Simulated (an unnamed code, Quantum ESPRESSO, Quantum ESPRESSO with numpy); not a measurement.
# BaO2: band edges in two programs, part 3 of 5

Aim: do two plane-wave programs agree on the gap, masses and deformation potentials of BaO2?

Quantum ESPRESSO 7.5 and the unnamed code; DFT LDA, scalar-relativistic, plane waves, GBRV ultrasoft pseudopotentials (the session's first sound run).

So far, gap on the ground-state mesh (eV): step 2 (ground state, Quantum ESPRESSO) 1.66.

## 5. Transport from the interpolated bands, Quantum ESPRESSO

The bands are interpolated by star functions and summed on a fine mesh. With rigid bands and one relaxation time τ, the Seebeck coefficient is free of τ and the conductivities scale with it.

This step: DFT LDA, scalar-relativistic, plane waves, GBRV ultrasoft pseudopotentials (Quantum ESPRESSO with numpy post-processing).

This step gave:

```yaml
hole_density_of_states_mass_at_300_k: 1.68 m_e, all valleys
electron_density_of_states_mass_at_300_k: 0.607 m_e, all valleys; rough where light
gap_used: 1.656 eV
```

Mean of the diagonal. Seebeck coefficient against n-type doping:

```csv
n-type doping (cm^-3),300 K (μV/K),600 K (μV/K),900 K (μV/K)
1.0e17,-626,-721,-784
1.0e18,-428,-523,-589
3.0e18,-335,-429,-495
1.0e19,-236,-327,-392
3.0e19,-152,-238,-301
1.0e20,-80.2,-152,-209
3.0e20,-50.2,-98.8,-140
1.0e21,-30.9,-58.3,-82.8
```

Mean of the diagonal. The Seebeck coefficient by p-type doping:

```csv
p-type doping (cm^-3),300 K (μV/K),600 K (μV/K),900 K (μV/K)
1.0e17,770,930,982
1.0e18,572,732,816
3.0e18,478,637,722
1.0e19,376,534,619
3.0e19,286,441,524
1.0e20,198,343,422
3.0e20,139,262,332
1.0e21,104,187,241
```

Settings: bands on 12×12×12 points, 1820 star functions (5 a point), sums on 70×70×70; no shift of the gap.

## 6. Deformation potentials, Quantum ESPRESSO

Levels of different cells share no zero. Differences between bands need none; single edges are taken against the potential at the nuclei.

Numbers from this step:

| Item | Value |
| --- | --- |
| modulus for uniform scaling (Voigt) | 86.8 GPa |
| conduction volume potential | 1.918 eV, from the electrostatic potential at the nuclei |
| valence volume potential | 1.694 eV, from the electrostatic potential at the nuclei |
| longitudinal constants | 207.5, 78.8, 205.4 GPa, along x, y and z of the run's Cartesian frame, ions relaxed |
| effective acoustic potentials | 2.04, 4.39 eV, electrons and holes, as the scattering model takes them: the volume part, with a shear part where a uniaxial potential or b and d were obtained; below cubic symmetry the r.m.s. over the strain directions that were run, each counted once |
| bulk modulus | 50.2 GPa |
| volume deformation potential of the gap | 0.224 eV, dE_gap/dlnV |
| pressure coefficient of the gap | -81.3 meV/GPa |

Central differences at +-0.01; hydro per unit volume strain; mean over a degenerate set; potential at the nuclei: smooth potential under a Gaussian of 0.2 Å, mean over atoms; neither reference gives absolute potentials. Deformation, by row:

```csv
strain,band,point,kx (Å⁻¹),ky (Å⁻¹),kz (Å⁻¹),"dE/d(strain), from the electrostatic potential at the nuclei (eV)",the same from the deepest semicore band (eV),lowest branch less the mean (eV),highest branch less the mean (eV)
hydro,conduction,Γ,0,0,0,1.918,-,-,-
hydro,valence,T,0,0.922,-0.908,1.694,-,-,-
xx,conduction,Γ,0,0,0,1.863,-,-,-
xx,valence,T,0,0.922,-0.908,3.757,-,-,-
yy,conduction,Γ,0,0,0,2.806,-,-,-
yy,valence,T,0,0.922,-0.908,-3.971,-,-,-
zz,conduction,Γ,0,0,0,1.065,-,-,-
zz,valence,T,0,0.922,-0.908,5.296,-,-,-
```

One per cent more volume, by uniform scaling, moves the gap of 1.66 eV by +2 meV.

## 7. Zone-centre phonons and dielectric response, Quantum ESPRESSO

Polar scattering is set by the two dielectric constants and the longitudinal optical modes, which linear response at the zone centre gives.

This step: DFT LDA, scalar-relativistic, plane waves, GBRV ultrasoft pseudopotentials (Quantum ESPRESSO 7.5).

File ph.in:

```
phonons
 &inputph
    prefix='x',
    outdir='./tmp',
    fildyn='g.dyn',
    tr2_ph=1.0d-16,
    epsil=.true.,
 /
0.000000000 0.000000000 0.000000000
```

File scf.in:

```
 &control
    calculation='scf',
    prefix='x',
    outdir='./tmp',
    pseudo_dir='./pseudo',
    tprnfor=.true.,
    tstress=.true.,
 /
 &system
    ibrav=0,
    nat=3,
    ntyp=2,
    ecutwfc=45.0,
    ecutrho=270.0,
    occupations='fixed',
    nbnd=13,
 /
 &electrons
    conv_thr=1.0d-12,
    mixing_beta=0.7,
    electron_maxstep=100,
 /
ATOMIC_SPECIES
 Ba    137.3270  Ba.upf
 O      15.9990  O.upf
CELL_PARAMETERS angstrom
     1.954274262   -3.408227219    0.000000000
     1.954274262    3.408227219    0.000000000
     0.000000000    0.000000000    3.460118279
ATOMIC_POSITIONS crystal
 Ba     0.000000000   0.000000000   0.000000000
 O      0.391342786   0.608657214   0.500000000
 O      0.608657214   0.391342786   0.500000000
K_POINTS automatic
 8 8 6 0 0 0
```

Launch:

```console
OMP_NUM_THREADS=1 mpirun -n 4 ph.x -nk 4 -in ph.in > ph.out
```

The program printed:

```text
[banner, memory and clock lines left out]
Program PHONON v.7.5

     ./tmp/x.save/

     IMPORTANT: XC functional enforced from input :
     Exchange-correlation= PZ
                           (   1   1   0   0   0   0   0)
     Any further DFT definition will be discarded
     Please, verify this is what you really want

     G-vector sticks info

     Check: negative core charge=   -0.000002

     negative rho (up, down):  8.786E-02 0.000E+00
     Reading collected, re-writing distributed wavefunctions in ./tmp/

     Number and degeneracy of irreps per q-point
       N         xq(1)         xq(2)         xq(3)   N irreps
       1   0.000000000   0.000000000   0.000000000       9
     No degeneracy

     Calculation of q =    0.0000000   0.0000000   0.0000000

     phonons

     bravais-lattice index     =            0
     lattice parameter (alat)  =       7.4243  a.u.
     unit-cell volume          =     311.0510 (a.u.)^3
     number of atoms/cell      =            3
     number of atomic types    =            2
     kinetic-energy cut-off    =      45.0000  Ry
     charge density cut-off    =     270.0000  Ry
     convergence threshold     =      1.0E-16
     beta                      =       0.7000
     number of iterations used =            4
     Exchange-correlation= PZ
                           (   1   1   0   0   0   0   0)

     celldm(1)=    7.42429  celldm(2)=    0.00000  celldm(3)=    0.00000
     celldm(4)=    0.00000  celldm(5)=    0.00000  celldm(6)=    0.00000

     crystal axes: (cart. coord. in units of alat)
               a(1) = (  0.4974 -0.8675  0.0000 )
               a(2) = (  0.4974  0.8675  0.0000 )
               a(3) = (  0.0000  0.0000  0.8807 )

     reciprocal axes: (cart. coord. in units 2 pi/alat)
               b(1) = (  1.0052 -0.5764  0.0000 )
               b(2) = (  1.0052  0.5764 -0.0000 )
               b(3) = ( -0.0000  0.0000  1.1354 )

     Atoms inside the unit cell:

     Cartesian axes

     site n.  atom      mass           positions (alat units)
        1  Ba    137.3270   tau(    1) = (    0.00000    0.00000    0.00000  )
        2  O      15.9990   tau(    2) = (    0.49743    0.18852    0.44036  )
        3  O      15.9990   tau(    3) = (    0.49743   -0.18852    0.44036  )

     Computing dynamical matrix for
                    q = (   0.0000000   0.0000000   0.0000000 )

      9 Sym.Ops. (with q -> -q+G )

     G cutoff =  376.9763  (  23345 G-vectors)     FFT grid: ( 40, 40, 36)
     G cutoff =  251.3175  (  12655 G-vectors)  smooth grid: ( 32, 32, 27)
     number of k points=    84
                       cart. coord. in units 2pi/alat
        k(    1) = (   0.0000000   0.0000000   0.0000000), wk =   0.0052083
        k(    2) = (   0.0000000   0.0000000   0.1892404), wk =   0.0104167
        k(    3) = (   0.0000000   0.0000000   0.3784809), wk =   0.0104167
        k(    4) = (   0.0000000   0.0000000  -0.5677213), wk =   0.0052083
        k(    5) = (   0.1256466   0.0720456   0.0000000), wk =   0.0208333
        k(    6) = (   0.1256466   0.0720456   0.1892404), wk =   0.0416667
        k(    7) = (   0.1256466   0.0720456   0.3784809), wk =   0.0416667
        k(    8) = (   0.1256466   0.0720456  -0.5677213), wk =   0.0208333
        k(    9) = (   0.2512931   0.1440913   0.0000000), wk =   0.0208333
        k(   10) = (   0.2512931   0.1440913   0.1892404), wk =   0.0416667
        k(   11) = (   0.2512931   0.1440913   0.3784809), wk =   0.0416667
        k(   12) = (   0.2512931   0.1440913  -0.5677213), wk =   0.0208333
        k(   13) = (   0.3769397   0.2161369   0.0000000), wk =   0.0208333
        k(   14) = (   0.3769397   0.2161369   0.1892404), wk =   0.0416667
        k(   15) = (   0.3769397   0.2161369   0.3784809), wk =   0.0416667
        k(   16) = (   0.3769397   0.2161369  -0.5677213), wk =   0.0208333
[...]
k(   77) = (   0.0000000  -0.4322738   0.0000000), wk =   0.0104167
        k(   78) = (   0.0000000  -0.4322738   0.1892404), wk =   0.0208333
        k(   79) = (   0.0000000  -0.4322738   0.3784809), wk =   0.0208333
        k(   80) = (   0.0000000  -0.4322738  -0.5677213), wk =   0.0104167
        k(   81) = (  -1.0051726   0.0000000   0.0000000), wk =   0.0052083
        k(   82) = (  -1.0051726   0.0000000   0.1892404), wk =   0.0104167
        k(   83) = (  -1.0051726   0.0000000   0.3784809), wk =   0.0104167
        k(   84) = (  -1.0051726   0.0000000  -0.5677213), wk =   0.0052083

     PseudoPot. # 1 for Ba read from file:
     ./pseudo/Ba.upf
     Pseudo is Ultrasoft + core correction, Zval = 10.0
     Using radial grid of  907 points,  7 beta functions with:
                l(1) =   0
                l(2) =   0
                l(3) =   1
                l(4) =   1
                l(5) =   2
                l(6) =   2
                l(7) =   3
     Q(r) pseudized with  6 coefficients,  rinner =    1.700   1.700   1.700
                                                       1.700   1.700   1.700
                                                       1.700

     PseudoPot. # 2 for O  read from file:
     ./pseudo/O.upf
     Pseudo is Ultrasoft + core correction, Zval =  6.0
     Using radial grid of  737 points,  5 beta functions with:
                l(1) =   0
                l(2) =   0
                l(3) =   1
                l(4) =   1
                l(5) =   2
     Q(r) pseudized with  8 coefficients,  rinner =    0.900   0.900   0.900
                                                       0.900   0.900

     Mode symmetry, D_2h (mmm)  point group:

     Electric field:
     Dielectric constant
     Born effective charges as d Force / d E

     Atomic displacements:
     There are    9 irreducible representations

     Representation     1      1 modes -  To be done

     Representation     2      1 modes -  To be done

     Representation     3      1 modes -  To be done

     Representation     4      1 modes -  To be done

     Representation     5      1 modes -  To be done

     Representation     6      1 modes -  To be done

     Representation     7      1 modes -  To be done

     Representation     8      1 modes -  To be done

     Representation     9      1 modes -  To be done

     Alpha used in Ewald sum =   2.6000

     negative rho (up, down):  8.786E-02 0.000E+00

     Electric Fields Calculation

      thresh= 1.000E-02 alpha_mix =  0.700 |ddv_scf|^2 =  3.443E-07

      thresh= 5.868E-05 alpha_mix =  0.700 |ddv_scf|^2 =  8.724E-07

      thresh= 9.340E-05 alpha_mix =  0.700 |ddv_scf|^2 =  2.551E-08

      thresh= 1.597E-05 alpha_mix =  0.700 |ddv_scf|^2 =  1.770E-10

      thresh= 1.330E-06 alpha_mix =  0.700 |ddv_scf|^2 =  2.086E-12

[...]
(       4.331993088      -0.000000000       0.000000000 )
          (       0.000000000       4.105222899       0.000000000 )
          (       0.000000000       0.000000000       4.126224282 )

          Effective charges (d Force / dE) in cartesian axis without acoustic sum rule applied (asr)

           atom    1  Ba    Mean Z*:        2.94053
      Ex  (        3.34041        0.00000        0.00000 )
      Ey  (       -0.00000        2.35186        0.00000 )
      Ez  (        0.00000        0.00000        3.12931 )
           atom    2  O     Mean Z*:       -1.47252
      Ex  (       -1.67210        0.00000        0.00000 )
      Ey  (        0.00000       -1.17813        0.00000 )
      Ez  (        0.00000        0.00000       -1.56734 )
           atom    3  O     Mean Z*:       -1.47252
      Ex  (       -1.67210       -0.00000        0.00000 )
      Ey  (        0.00000       -1.17813        0.00000 )
      Ez  (        0.00000        0.00000       -1.56734 )

          Effective charges Sum: Mean:       -0.00452
             -0.00379        0.00000        0.00000
              0.00000       -0.00439        0.00000
              0.00000        0.00000       -0.00537

          Effective charges (d Force / dE) in cartesian axis with asr applied:
           atom    1  Ba    Mean Z*:        2.94203
      E*x (        3.34167       -0.00000        0.00000 )
      E*y (       -0.00000        2.35332        0.00000 )
      E*z (        0.00000        0.00000        3.13110 )
           atom    2  O     Mean Z*:       -1.47102
      E*x (       -1.67084        0.00000        0.00000 )
      E*y (        0.00000       -1.17666        0.00000 )
      E*z (        0.00000        0.00000       -1.56555 )
           atom    3  O     Mean Z*:       -1.47102
      E*x (       -1.67084       -0.00000        0.00000 )
      E*y (       -0.00000       -1.17666        0.00000 )
      E*z (        0.00000        0.00000       -1.56555 )

     Representation #   1 mode #   1

     Self-consistent Calculation

      thresh= 1.000E-02 alpha_mix =  0.700 |ddv_scf|^2 =  1.457E-05

      thresh= 3.818E-04 alpha_mix =  0.700 |ddv_scf|^2 =  7.934E-06

      thresh= 2.817E-04 alpha_mix =  0.700 |ddv_scf|^2 =  9.106E-07

      thresh= 9.542E-05 alpha_mix =  0.700 |ddv_scf|^2 =  9.082E-11

      thresh= 9.530E-07 alpha_mix =  0.700 |ddv_scf|^2 =  6.874E-12

      thresh= 2.622E-07 alpha_mix =  0.700 |ddv_scf|^2 =  1.026E-13

      thresh= 3.204E-08 alpha_mix =  0.700 |ddv_scf|^2 =  7.994E-16

[...]
End of self-consistent calculation

     Convergence has been achieved

     Representation #   2 mode #   2

     Self-consistent Calculation

[...]
End of self-consistent calculation

     Convergence has been achieved

     Representation #   3 mode #   3

     Self-consistent Calculation

[...]
End of self-consistent calculation

     Convergence has been achieved

     Representation #   4 mode #   4

     Self-consistent Calculation

[...]
End of self-consistent calculation

     Convergence has been achieved

     Representation #   5 mode #   5

     Self-consistent Calculation

[...]
End of self-consistent calculation

     Convergence has been achieved

     Representation #   6 mode #   6

     Self-consistent Calculation

[...]
End of self-consistent calculation

     Convergence has been achieved

     Representation #   7 mode #   7

     Self-consistent Calculation

[...]
End of self-consistent calculation

     Convergence has been achieved

     Representation #   8 mode #   8

     Self-consistent Calculation

[...]
End of self-consistent calculation

     Convergence has been achieved

     Representation #   9 mode #   9

     Self-consistent Calculation

      thresh= 1.000E-02 alpha_mix =  0.700 |ddv_scf|^2 =  2.621E-06

      thresh= 1.619E-04 alpha_mix =  0.700 |ddv_scf|^2 =  2.265E-07

      thresh= 4.760E-05 alpha_mix =  0.700 |ddv_scf|^2 =  1.424E-07

      thresh= 3.773E-05 alpha_mix =  0.700 |ddv_scf|^2 =  1.452E-08

      thresh= 1.205E-05 alpha_mix =  0.700 |ddv_scf|^2 =  2.626E-11

      thresh= 5.124E-07 alpha_mix =  0.700 |ddv_scf|^2 =  5.136E-14

      thresh= 2.266E-08 alpha_mix =  0.700 |ddv_scf|^2 =  4.673E-15

      thresh= 6.836E-09 alpha_mix =  0.700 |ddv_scf|^2 =  2.433E-18

     End of self-consistent calculation

     Convergence has been achieved

     Number of q in the star =    1
     List of q in the star:
          1   0.000000000   0.000000000   0.000000000

          Dielectric constant in cartesian axis

          (       4.331993088      -0.000000000       0.000000000 )
          (       0.000000000       4.105222899       0.000000000 )
          (       0.000000000       0.000000000       4.126224282 )

          Effective charges (d Force / dE) in cartesian axis without acoustic sum rule applied (asr)

           atom    1  Ba    Mean Z*:        2.94053
      Ex  (        3.34041        0.00000        0.00000 )
      Ey  (       -0.00000        2.35186        0.00000 )
      Ez  (        0.00000        0.00000        3.12931 )
           atom    2  O     Mean Z*:       -1.47252
      Ex  (       -1.67210        0.00000        0.00000 )
      Ey  (        0.00000       -1.17813        0.00000 )
      Ez  (        0.00000        0.00000       -1.56734 )
           atom    3  O     Mean Z*:       -1.47252
      Ex  (       -1.67210       -0.00000        0.00000 )
      Ey  (        0.00000       -1.17813        0.00000 )
      Ez  (        0.00000        0.00000       -1.56734 )

          Effective charges Sum: Mean:       -0.00452
             -0.00379        0.00000        0.00000
              0.00000       -0.00439        0.00000
              0.00000        0.00000       -0.00537

          Effective charges (d Force / dE) in cartesian axis with asr applied:
           atom    1  Ba    Mean Z*:        2.94203
      E*x (        3.34167       -0.00000        0.00000 )
      E*y (       -0.00000        2.35332        0.00000 )
      E*z (        0.00000        0.00000        3.13110 )
           atom    2  O     Mean Z*:       -1.47102
      E*x (       -1.67084        0.00000        0.00000 )
      E*y (        0.00000       -1.17666        0.00000 )
      E*z (        0.00000        0.00000       -1.56555 )
           atom    3  O     Mean Z*:       -1.47102
      E*x (       -1.67084       -0.00000        0.00000 )
      E*y (       -0.00000       -1.17666        0.00000 )
      E*z (        0.00000        0.00000       -1.56555 )

     Diagonalizing the dynamical matrix

     q = (    0.000000000   0.000000000   0.000000000 )

 **************************************************************************
     freq (    1) =      -0.218634 [THz] =      -7.292857 [cm-1]
     freq (    2) =      -0.215273 [THz] =      -7.180738 [cm-1]
     freq (    3) =      -0.198474 [THz] =      -6.620391 [cm-1]
     freq (    4) =       1.802765 [THz] =      60.133762 [cm-1]
     freq (    5) =       5.454421 [THz] =     181.939901 [cm-1]
     freq (    6) =       5.480763 [THz] =     182.818562 [cm-1]
     freq (    7) =       6.422973 [THz] =     214.247327 [cm-1]
     freq (    8) =       7.971083 [THz] =     265.886701 [cm-1]
     freq (    9) =      26.268009 [THz] =     876.206473 [cm-1]
 **************************************************************************

     Mode symmetry, D_2h (mmm)  point group:

     freq (   1-   1) =         -7.3  [cm-1]   --> B_1u            I
     freq (   2-   2) =         -7.2  [cm-1]   --> B_3u            I
     freq (   3-   3) =         -6.6  [cm-1]   --> B_2u            I
     freq (   4-   4) =         60.1  [cm-1]   --> B_3u            I
     freq (   5-   5) =        181.9  [cm-1]   --> B_1u            I
     freq (   6-   6) =        182.8  [cm-1]   --> B_1g            R
     freq (   7-   7) =        214.2  [cm-1]   --> B_2u            I
     freq (   8-   8) =        265.9  [cm-1]   --> B_2g            R
     freq (   9-   9) =        876.2  [cm-1]   --> A_g             R
```

ε∞:

```
4.33 0.00 0.00
0.00 4.11 0.00
0.00 0.00 4.13
```

Born charge (rows field, columns displacement), before the sum rule (e), principal values of the symmetric part by kind of site:

```
atom  atoms with these values    low  middle   high   mean
 Ba1                        1   2.35    3.13   3.34   2.94
  O2                        2  -1.67   -1.57  -1.18  -1.47
```

In full for Ba1:

```
3.34 0.00 0.00
0.00 2.35 0.00
0.00 0.00 3.13
```

Normalised displacements of the dynamical-matrix file; no sum rule. The modes at Γ (shares of kinetic energy by element, %) (negative means imaginary):

```csv
mode,frequency (cm⁻¹),symmetry,Ba %,O %
1,-7.3,B_1u I,81,19
2,-7.2,B_3u I,80,20
3,-6.6,B_2u I,81,19
4,60.1,B_3u I,20,80
5,181.9,B_1u I,19,81
6,182.8,B_1g R,0,100
7,214.2,B_2u I,19,81
8,265.9,B_2g R,0,100
9,876.2,A_g R,0,100
```

Displacements in mode 4 (60.1 cm⁻¹), the largest set to 1:
```
Ba1  0.00  0.24  0.00
O2   0.00 -1.00  0.00
O3   0.00 -1.00  0.00
```

Displacements in mode 7 (214.2 cm⁻¹), the largest set to 1:
```
Ba1 -0.23  0.00  0.00
O2   1.00  0.00  0.00
O3   1.00  0.00  0.00
```

The principal values of the ε∞ are 4.11, 4.13 and 4.33. Mean Born charge (rows field, columns displacement), before the sum rule: Ba1 2.94, O2 -1.47 e.

[end of part 3 of 5]

[Launcher and loader lines and one remark on files are left out of these logs.]

[Logs are printed without paths, hosts, clocks, repeated set-up lines and the standing remarks that a program may print on its own settings, such as how far it seeks lower states.]

[Hosts, paths, dates, database ids (printed as entryN), source tags and the programs' standing remarks are cut or masked in the printed files.]
